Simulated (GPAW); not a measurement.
# Cost against accuracy in the optics of VAgS3 (model structure)

Aim: to see which settings the spectrum of VAgS3 (model structure) depends on, and what each costs. The cell was made here by substitution or stacking, whether or not such a phase is known. It was built so: All Nb replaced by V and O replaced by S in the Pm-3m structure of NbAgO3. The cell given below was relaxed beforehand with the unnamed code.

Main program and level: GPAW 26.7.0; DFT, RPBE, plane-wave PAW (GPAW data sets), scalar-relativistic, RPA, optical limit.

### 1. The starting structure

Symmetry: Pm-3m, No. 221, cubic system. Conventional cell: a = 4.658 Å, b = 4.658 Å, c = 4.658 Å, α = 90.00°, β = 90.00°, γ = 90.00°. Ag has 12 S at 3.29 Å nearest. Nearest to V lie 6 S at 2.33 Å. Nearest to S lie 2 V at 2.33 Å and 4 Ag at 3.29 Å. All Nb replaced by V and O replaced by S in the Pm-3m structure of NbAgO3. Farther neighbours and most contacts between anions are not listed.

### 2. Ground state

The self-consistent density comes first; it also tells whether there is a gap, which decides the occupations and the need for a Drude term.

This step: DFT, RPBE, plane-wave PAW (GPAW data sets), scalar-relativistic, ground state (GPAW 26.7.0).

gs.py reads:

```python
from ase import Atoms
from ase.dft.bandgap import bandgap
from gpaw import GPAW, PW, FermiDirac

atoms = Atoms(['Ag', 'V', 'S', 'S', 'S'],
              cell=[[4.65815307, 0.00000000, 0.00000000],
                    [0.00000000, 4.65815307, 0.00000000],
                    [0.00000000, 0.00000000, 4.65815307]],
              scaled_positions=[[0.50000000, 0.50000000, 0.50000000],
                                [0.00000000, 0.00000000, 1.00000000],
                                [1.00000000, 0.00000000, 0.50000000],
                                [1.00000000, 0.50000000, 0.00000000],
                                [0.50000000, 0.00000000, 0.00000000]],
              pbc=[True, True, True])
atoms.set_initial_magnetic_moments([0.0, 2.0, 0.0, 0.0, 0.0])
atoms.calc = GPAW(mode=PW(450), xc='RPBE', kpts={'size': (5, 5, 5), 'gamma': True},
                  occupations=FermiDirac(0.05), maxiter=150, txt='gs.txt')
print('energy (eV)', atoms.get_potential_energy())
print('Fermi level (eV)', atoms.calc.get_fermi_level())
print('valence electrons', atoms.calc.get_number_of_electrons())
print('gap (eV)', bandgap(atoms.calc, output=None)[0])
print('direct gap (eV)', bandgap(atoms.calc, direct=True, output=None)[0])
print('moments', atoms.get_magnetic_moments().round(3).tolist())
atoms.calc.write('gs.gpw')
```

Started as:

```console
> OMP_NUM_THREADS=1 python gs.py
```

Numbers of over 12 decimals in the logs are rounded to 6 here.

What it wrote:

```text
__  _  _
 | _ |_)|_||  |
 |__||  | ||/\| - 26.7.0

Versions:
  Python: 3.12.14
  ASE:    3.29.0
  Numpy:  2.5.5
  Scipy:  1.18.1
  Libxc:  7.0.0

Input parameters:
  mode=PW(ecut=450.000000),
  kpts=MonkhorstPack(size=(5, 5, 5), gamma=True),
  maxiter=150,
  occupations=Occupations(name='fermi-dirac', width=0.05, fixmagmom=False),
  xc=XC(name='RPBE')

Diagonalizing LCAO Hamiltonian
Converting LCAO to pw mode
[...]
|         20 |         4.292 |     1.000 |         4.020 |     1.000 |
[...]
|         32 |        14.602 |     0.000 |        14.597 |     0.000 |
|         33 |        14.602 |     0.000 |        14.597 |     0.000 |

No gap
No difference between direct/indirect transitions

--- standard output ---
energy (eV) -21.972369
Fermi level (eV) 5.414120
valence electrons 48.0
gap (eV) 0.0
direct gap (eV) 0.0
moments [-0.01, 0.468, -0.141, -0.141, -0.141]
[key lines of the parts left out:]
Converged in 14 steps
Free energy:     -21.987675
dipole moment: (-41.232513, -41.232513, -41.232513)  # |e|*Ang
```

Run time: 35 s. Hardware: 1 thread of Arm Neoverse V2, shared host; peak memory 0.19 GiB.

Numbers from this step:

```
energy       : -21.97 eV
Fermi energy : 5.414 eV
electrons    : 48
site moments : -0.01, 0.468, -0.141, -0.141, -0.141 μB
```

There are states at the Fermi level within the smearing, so the occupations stay smeared and the carriers get a Drude term.

### 3. Bands for the response

The response needs many more empty bands than the density does.

This step: DFT, RPBE, plane-wave PAW (GPAW data sets), scalar-relativistic, bands at fixed density (GPAW 26.7.0).

nscf.py reads:

```python
from ase.dft.bandgap import bandgap
from gpaw import GPAW, FermiDirac

calc = GPAW('gs.gpw').fixed_density(kpts={'size': (8, 8, 8), 'gamma': True}, nbands=54, convergence={'bands': 48},
                                    occupations=FermiDirac(0.05), txt='nscf.txt')
print('gap (eV)', bandgap(calc, output=None)[0])
print('direct gap (eV)', bandgap(calc, direct=True, output=None)[0])
calc.write('full.gpw', mode='all')
```

Started as:

```console
> OMP_NUM_THREADS=1 python nscf.py
```

What it wrote:

```text
Diagonalizing LCAO Hamiltonian
Converting LCAO to pw mode
convergence criteria:
- Maximum integral of absolute [eigenst]ate change: 4e-08 eV^2 / valence electron
maximum number of iterations: 150

SCF iterations
|iter     |      energy | eigst |  dens |  magmom |
|iter:   1||             | +2.60 |       |  -0.1516|
|iter:   2||             | +1.64 |       |  -0.1516|
|iter:   3||             | +0.92 |       |  -0.1516|
[...]
|iter:  12||             | -6.43 |       |  -0.1516|
|iter:  13||             | -7.11 |       |  -0.1516|
|iter:  14||             | -7.58c|       |  -0.1516|
SCF steps: 14
  __  _  _
 | _ |_)|_||  |
 |__||  | ||/\| - 26.7.0

Versions:
  Python: 3.12.14
  ASE:    3.29.0
  Numpy:  2.5.5
  Scipy:  1.18.1
  Libxc:  7.0.0

Input parameters:
  mode=PW(ecut=450.000000),
  convergence={'bands': 48},
  gpts=array([24, 24, 24]),
  kpts=MonkhorstPack(size=(8, 8, 8), gamma=True),
  maxiter=150,
  nbands=54,
  occupations=Occupations(name='fermi-dirac', width=0.05, fixmagmom=False),
  parallel={},
  xc=XC(name='RPBE')

--- standard output ---
gap (eV) 0.0
direct gap (eV) 0.0
```

The job ended after 2.6 min (1 thread; peak memory 0.34 GiB).

### 4. Dielectric function, RPA

Local fields let the induced charge screen the field inside the cell, which as a rule lowers ε, most along directions where the density is uneven.

This step: DFT, RPBE, plane-wave PAW (GPAW data sets), scalar-relativistic, RPA, optical limit (GPAW 26.7.0).

df.py reads:

```python
from gpaw.response.df import DielectricFunction

df = DielectricFunction('full.gpw', frequencies={'type': 'nonlinear', 'domega0': 0.03, 'omega2': 8},
                        ecut=80,
                        eta=0.1,
                        nbands=48,
                        rate=0.2,
                        txt='df.txt')
for direction in ['x']:
    df.get_dielectric_function(xc='RPA', direction=direction, filename=f'df_{direction}.csv')
```

Started as:

```console
> OMP_NUM_THREADS=1 python df.py
```

What it wrote:

```text
Using integrator: PointIntegrator
NonLinearFrequencyDescriptor(from 0.000 to 83.625 eV, 524 points)
Nonperiodic BCs:  [False False False]
Using integrator: PointIntegrator
NonLinearFrequencyDescriptor(from 0.000 to 83.625 eV, 524 points)
Nonperiodic BCs:  [False False False]
Using integrator: PointIntegrator

Calculating chi0 body with:
    Ground state adapter containing:
    Number of spins: 2
    Number of kpoints: 512
    Number of irreducible kpoints: 35
    Number of completely occupied states: 21
    Number of partially occupied states: 30

[...]
Integral kind: spectral function wings

Calculating drude chi0 with:
    Number of frequency points:524
    Plasma frequency decay rate: 0.2 eV

    Ground state adapter containing:
    Number of spins: 2
    Number of kpoints: 512
    Number of irreducible kpoints: 35
    Number of completely occupied states: 21
    Number of partially occupied states: 30

Symmetries of q_c:
    Direct symmetries (Uq -> q): 48
    Indirect symmetries (TUq -> q): 0
In total 48 allowed symmetries.

35 groups of equivalent kpoints. 93.1640625% reduction.

Integral kind: intraband
Plasma frequency:
[[3.86+0.j 0.  +0.j 0.  +0.j]
 [0.  +0.j 3.86+0.j 0.  +0.j]
 [0.  +0.j 0.  +0.j 3.86+0.j]]
```

The job ended after 41 s (1 thread; peak memory 1 GiB).

The Im ε, E ∥ x has structure finer than the step of the table below, so its rows give means over 0.5 eV, whole bins alone (the curve runs from 0.619 to 15.8 eV). Peaks (eV: height): 2.82: 5.58, 3.89: 5.24, 4.93: 5.62, 8.21: 4.46.

Sum at mesh points, not converged in k. The Im ε, E ∥ x by photon energy; means over each step:

photon energy (eV), Im ε, E ∥ x and a bar:
```
      1.0       34.3 ##############################
      1.5       15.3 #############
      2.0        7.5 ######
      2.5        4.8 ###
      3.0        5.0 ####
      3.5        4.6 ###
      4.0        4.8 ###
      4.5        4.1 ###
      5.0        5.4 ####
      5.5        4.2 ###
      6.0        3.4 ##
      6.5        3.4 ##
      7.0        3.1 ##
      7.5        3.4 ##
      8.0        3.9 ###
      8.5        3.2 ##
      9.0        2.8 ##
      9.5        2.5 #
     10.0        2.3 #
     10.5        2.0 #
     11.0        1.4 
     11.5        1.6 
     12.0        1.7 #
     12.5        1.4 
     13.0        1.4 
     13.5        1.3 
     14.0        1.2 
     14.5        1.1 
     15.0        1.1 
     15.5        1.0
```

### 5. Tetrahedron sum

Tetrahedron integration interpolates energies linearly between mesh points.

df.py, as its differences from that of step 4:

```diff
@@ -6,2 +6,3 @@
                         nbands=48,
+                        integrationmode='tetrahedron integration',
                         rate=0.2,
```

Started as:

```console
> OMP_NUM_THREADS=1 python df.py
```

What it wrote:

```text
Using integrator: TetrahedronIntegrator
NonLinearFrequencyDescriptor(from 0.000 to 83.625 eV, 524 points)
Nonperiodic BCs:  [False False False]
Using integrator: TetrahedronIntegrator
NonLinearFrequencyDescriptor(from 0.000 to 83.625 eV, 524 points)
Nonperiodic BCs:  [False False False]
Using integrator: TetrahedronIntegrator

Calculating chi0 body with:
    Ground state adapter containing:
    Number of spins: 2
    Number of kpoints: 512
    Number of irreducible kpoints: 35
    Number of completely occupied states: 21
    Number of partially occupied states: 30

[...]
In total 48 allowed symmetries.

35 groups of equivalent kpoints. 93.1640625% reduction.

Calculating drude chi0 with:
    Number of frequency points:524
    Plasma frequency decay rate: 0.2 eV

    Ground state adapter containing:
    Number of spins: 2
    Number of kpoints: 512
    Number of irreducible kpoints: 35
    Number of completely occupied states: 21
    Number of partially occupied states: 30

Symmetries of q_c:
    Direct symmetries (Uq -> q): 48
    Indirect symmetries (TUq -> q): 0
In total 48 allowed symmetries.

35 groups of equivalent kpoints. 93.1640625% reduction.

Plasma frequency:
[[3.29+0.j 0.  -0.j 0.  +0.j]
 [0.  +0.j 3.29+0.j 0.  +0.j]
 [0.  +0.j 0.  +0.j 3.29+0.j]]
```

Wall time 59 s (1 thread); peak memory 1 GiB.

The tetrahedron sum gives smoother curves; where it departs from the point sum, at least one of the two isn't converged on this mesh.

The Im ε has structure finer than the step of the table below, so its rows give means over 0.5 eV, whole bins alone (the curve runs from 0.619 to 15.8 eV). Peaks (eV: height): base run 2.82: 5.58, 3.89: 5.24, 4.93: 5.62, 8.21: 4.46; tetrahedron sum 4.16: 5.11, 8.15: 4.01.

The runs together. Table of Im ε by photon energy; means over each step:

| photon energy (eV) | base run | tetrahedron sum |
| --- | --- | --- |
| 1.0 | 34.3 | 36.8 |
| 1.5 | 15.3 | 18.2 |
| 2.0 | 7.47 | 8.06 |
| 2.5 | 4.84 | 5.69 |
| 3.0 | 5.00 | 5.13 |
| 3.5 | 4.61 | 4.46 |
| 4.0 | 4.78 | 4.89 |
| 4.5 | 4.13 | 4.55 |
| 5.0 | 5.43 | 4.80 |
| 5.5 | 4.15 | 4.18 |
| 6.0 | 3.37 | 3.52 |
| 6.5 | 3.37 | 3.40 |
| 7.0 | 3.09 | 3.32 |
| 7.5 | 3.35 | 3.24 |
| 8.0 | 3.85 | 3.83 |
| 8.5 | 3.22 | 3.22 |
| 9.0 | 2.80 | 2.83 |
| 9.5 | 2.53 | 2.69 |
| 10.0 | 2.32 | 2.36 |
| 10.5 | 2.04 | 2.01 |
| 11.0 | 1.43 | 1.57 |
| 11.5 | 1.57 | 1.57 |
| 12.0 | 1.67 | 1.61 |
| 12.5 | 1.44 | 1.44 |
| 13.0 | 1.43 | 1.44 |
| 13.5 | 1.28 | 1.26 |
| 14.0 | 1.25 | 1.27 |
| 14.5 | 1.13 | 1.18 |
| 15.0 | 1.08 | 1.07 |
| 15.5 | 1.04 | 1.02 |

### 6. Coarser mesh, 4×4×4

A change of the response mesh tests the sum over the zone.

This step: DFT, RPBE, plane-wave PAW (GPAW data sets), scalar-relativistic, bands at fixed density (GPAW 26.7.0).

nscf.py, as its differences from that of step 3:

```diff
@@ -3,3 +3,3 @@
 
-calc = GPAW('gs.gpw').fixed_density(kpts={'size': (8, 8, 8), 'gamma': True}, nbands=54, convergence={'bands': 48},
+calc = GPAW('gs.gpw').fixed_density(kpts={'size': (4, 4, 4), 'gamma': True}, nbands=54, convergence={'bands': 48},
                                     occupations=FermiDirac(0.05), txt='nscf.txt')
```

Started as:

```console
> OMP_NUM_THREADS=1 python nscf.py
```

What it wrote:

```text
Diagonalizing LCAO Hamiltonian
Converting LCAO to pw mode
convergence criteria:
- Maximum integral of absolute [eigenst]ate change: 4e-08 eV^2 / valence electron
maximum number of iterations: 150

SCF iterations
|iter     |      energy | eigst |  dens |  magmom |
|iter:   1||             | +2.60 |       |  -0.1516|
|iter:   2||             | +1.64 |       |  -0.1516|
|iter:   3||             | +0.89 |       |  -0.1516|
[...]
|iter:  13||             | -6.67 |       |  -0.1516|
|iter:  14||             | -7.29 |       |  -0.1516|
|iter:  15||             | -7.86c|       |  -0.1516|
SCF steps: 15
  __  _  _
 | _ |_)|_||  |
 |__||  | ||/\| - 26.7.0

Versions:
  Python: 3.12.14
  ASE:    3.29.0
  Numpy:  2.5.5
  Scipy:  1.18.1
  Libxc:  7.0.0

Input parameters:
  mode=PW(ecut=450.000000),
  convergence={'bands': 48},
  gpts=array([24, 24, 24]),
  kpts=MonkhorstPack(size=(4, 4, 4), gamma=True),
  maxiter=150,
  nbands=54,
  occupations=Occupations(name='fermi-dirac', width=0.05, fixmagmom=False),
  parallel={},
  xc=XC(name='RPBE')

--- standard output ---
gap (eV) 0.0
direct gap (eV) 0.0
```

It took 47 s on 1 thread; peak memory 0.23 GiB.

### 7. Dielectric function on the coarser mesh, 4×4×4

The spectrum is a sum over the zone, so the mesh is the first thing to converge.

This step: DFT, RPBE, plane-wave PAW (GPAW data sets), scalar-relativistic, RPA, optical limit (GPAW 26.7.0).

df.py, as its differences from that of step 5:

```diff
@@ -6,3 +6,2 @@
                         nbands=48,
-                        integrationmode='tetrahedron integration',
                         rate=0.2,
```

Started as:

```console
> OMP_NUM_THREADS=1 python df.py
```

What it wrote:

```text
Using integrator: PointIntegrator
NonLinearFrequencyDescriptor(from 0.000 to 83.625 eV, 524 points)
Nonperiodic BCs:  [False False False]
Using integrator: PointIntegrator
NonLinearFrequencyDescriptor(from 0.000 to 83.625 eV, 524 points)
Nonperiodic BCs:  [False False False]
Using integrator: PointIntegrator

Calculating chi0 body with:
    Ground state adapter containing:
    Number of spins: 2
    Number of kpoints: 64
    Number of irreducible kpoints: 10
    Number of completely occupied states: 21
    Number of partially occupied states: 30

[...]
Integral kind: spectral function wings

Calculating drude chi0 with:
    Number of frequency points:524
    Plasma frequency decay rate: 0.2 eV

    Ground state adapter containing:
    Number of spins: 2
    Number of kpoints: 64
    Number of irreducible kpoints: 10
    Number of completely occupied states: 21
    Number of partially occupied states: 30

Symmetries of q_c:
    Direct symmetries (Uq -> q): 48
    Indirect symmetries (TUq -> q): 0
In total 48 allowed symmetries.

10 groups of equivalent kpoints. 84.375% reduction.

Integral kind: intraband
Plasma frequency:
[[0.68-0.j 0.  +0.j 0.  +0.j]
 [0.  -0.j 0.68-0.j 0.  +0.j]
 [0.  +0.j 0.  +0.j 0.68-0.j]]
```

Elapsed: 18 s, on 1 thread; peak memory 1 GiB.

The sum runs over mesh points 0.34 Å⁻¹ apart with no interpolation, so peaks are partly noise of the mesh, and the Drude plasma energy, a sum over the Fermi surface, isn't converged.

The Im ε has structure finer than the step of the table below, so its rows give means over 0.5 eV, whole bins alone (the curve runs from 0.619 to 15.8 eV). Peaks (eV: height): base run 2.82: 5.58, 3.89: 5.24, 4.93: 5.62, 8.21: 4.46; dielectric function on the coarser mesh, 4×4×4 0.68: 77.2.

The runs together. Im ε against photon energy; means over each step:

| photon energy (eV) | base run | dielectric function on the coarser mesh, 4×4×4 |
| --- | --- | --- |
| 1.0 | 34.3 | 40.5 |
| 1.5 | 15.3 | 17.1 |
| 2.0 | 7.47 | 5.45 |
| 2.5 | 4.84 | 7.33 |
| 3.0 | 5.00 | 6.44 |
| 3.5 | 4.61 | 4.97 |
| 4.0 | 4.78 | 5.95 |
| 4.5 | 4.13 | 4.13 |
| 5.0 | 5.43 | 5.63 |
| 5.5 | 4.15 | 3.34 |
| 6.0 | 3.37 | 2.39 |
| 6.5 | 3.37 | 3.18 |
| 7.0 | 3.09 | 3.85 |
| 7.5 | 3.35 | 3.40 |
| 8.0 | 3.85 | 3.58 |
| 8.5 | 3.22 | 2.72 |
| 9.0 | 2.80 | 2.60 |
| 9.5 | 2.53 | 3.60 |
| 10.0 | 2.32 | 2.13 |
| 10.5 | 2.04 | 1.66 |
| 11.0 | 1.43 | 1.50 |
| 11.5 | 1.57 | 1.66 |
| 12.0 | 1.67 | 1.64 |
| 12.5 | 1.44 | 1.52 |
| 13.0 | 1.43 | 1.49 |
| 13.5 | 1.28 | 1.28 |
| 14.0 | 1.25 | 1.19 |
| 14.5 | 1.13 | 1.12 |
| 15.0 | 1.08 | 1.04 |
| 15.5 | 1.04 | 0.949 |

### 8. Results

**Reading.** The carriers' damping of 0.2 eV is typed, not computed; it shapes the response at the lowest energies. The magnetic state comes from one start and need not be the lowest. The curves end at 16 eV, about where the summed bands run out. In this version of GPAW the matrix elements of the optical limit are incomplete, which can lower ε − 1 by up to a tenth where first-row anions or d states rule, and shift it by more in d metals. GPAW's carrier term has the form −ωp²/(ω + i·rate)², which damps like twice the rate and fails at low energy, so the curves leave the lowest energies out. In the base run the sum runs over mesh points 0.17 Å⁻¹ apart with no interpolation, so peaks are partly noise of the mesh, and the Drude plasma energy, a sum over the Fermi surface, isn't converged.

[Machine, clock and banner lines and Python warnings are left out of the logs.]

[Logs are printed without paths, hosts, clocks, repeated set-up lines and the standing remarks that a program may print on its own settings, such as how far it seeks lower states.]

[Hosts, paths, dates, database ids (printed as entryN), source tags and the programs' standing remarks are cut or masked in the printed files.]
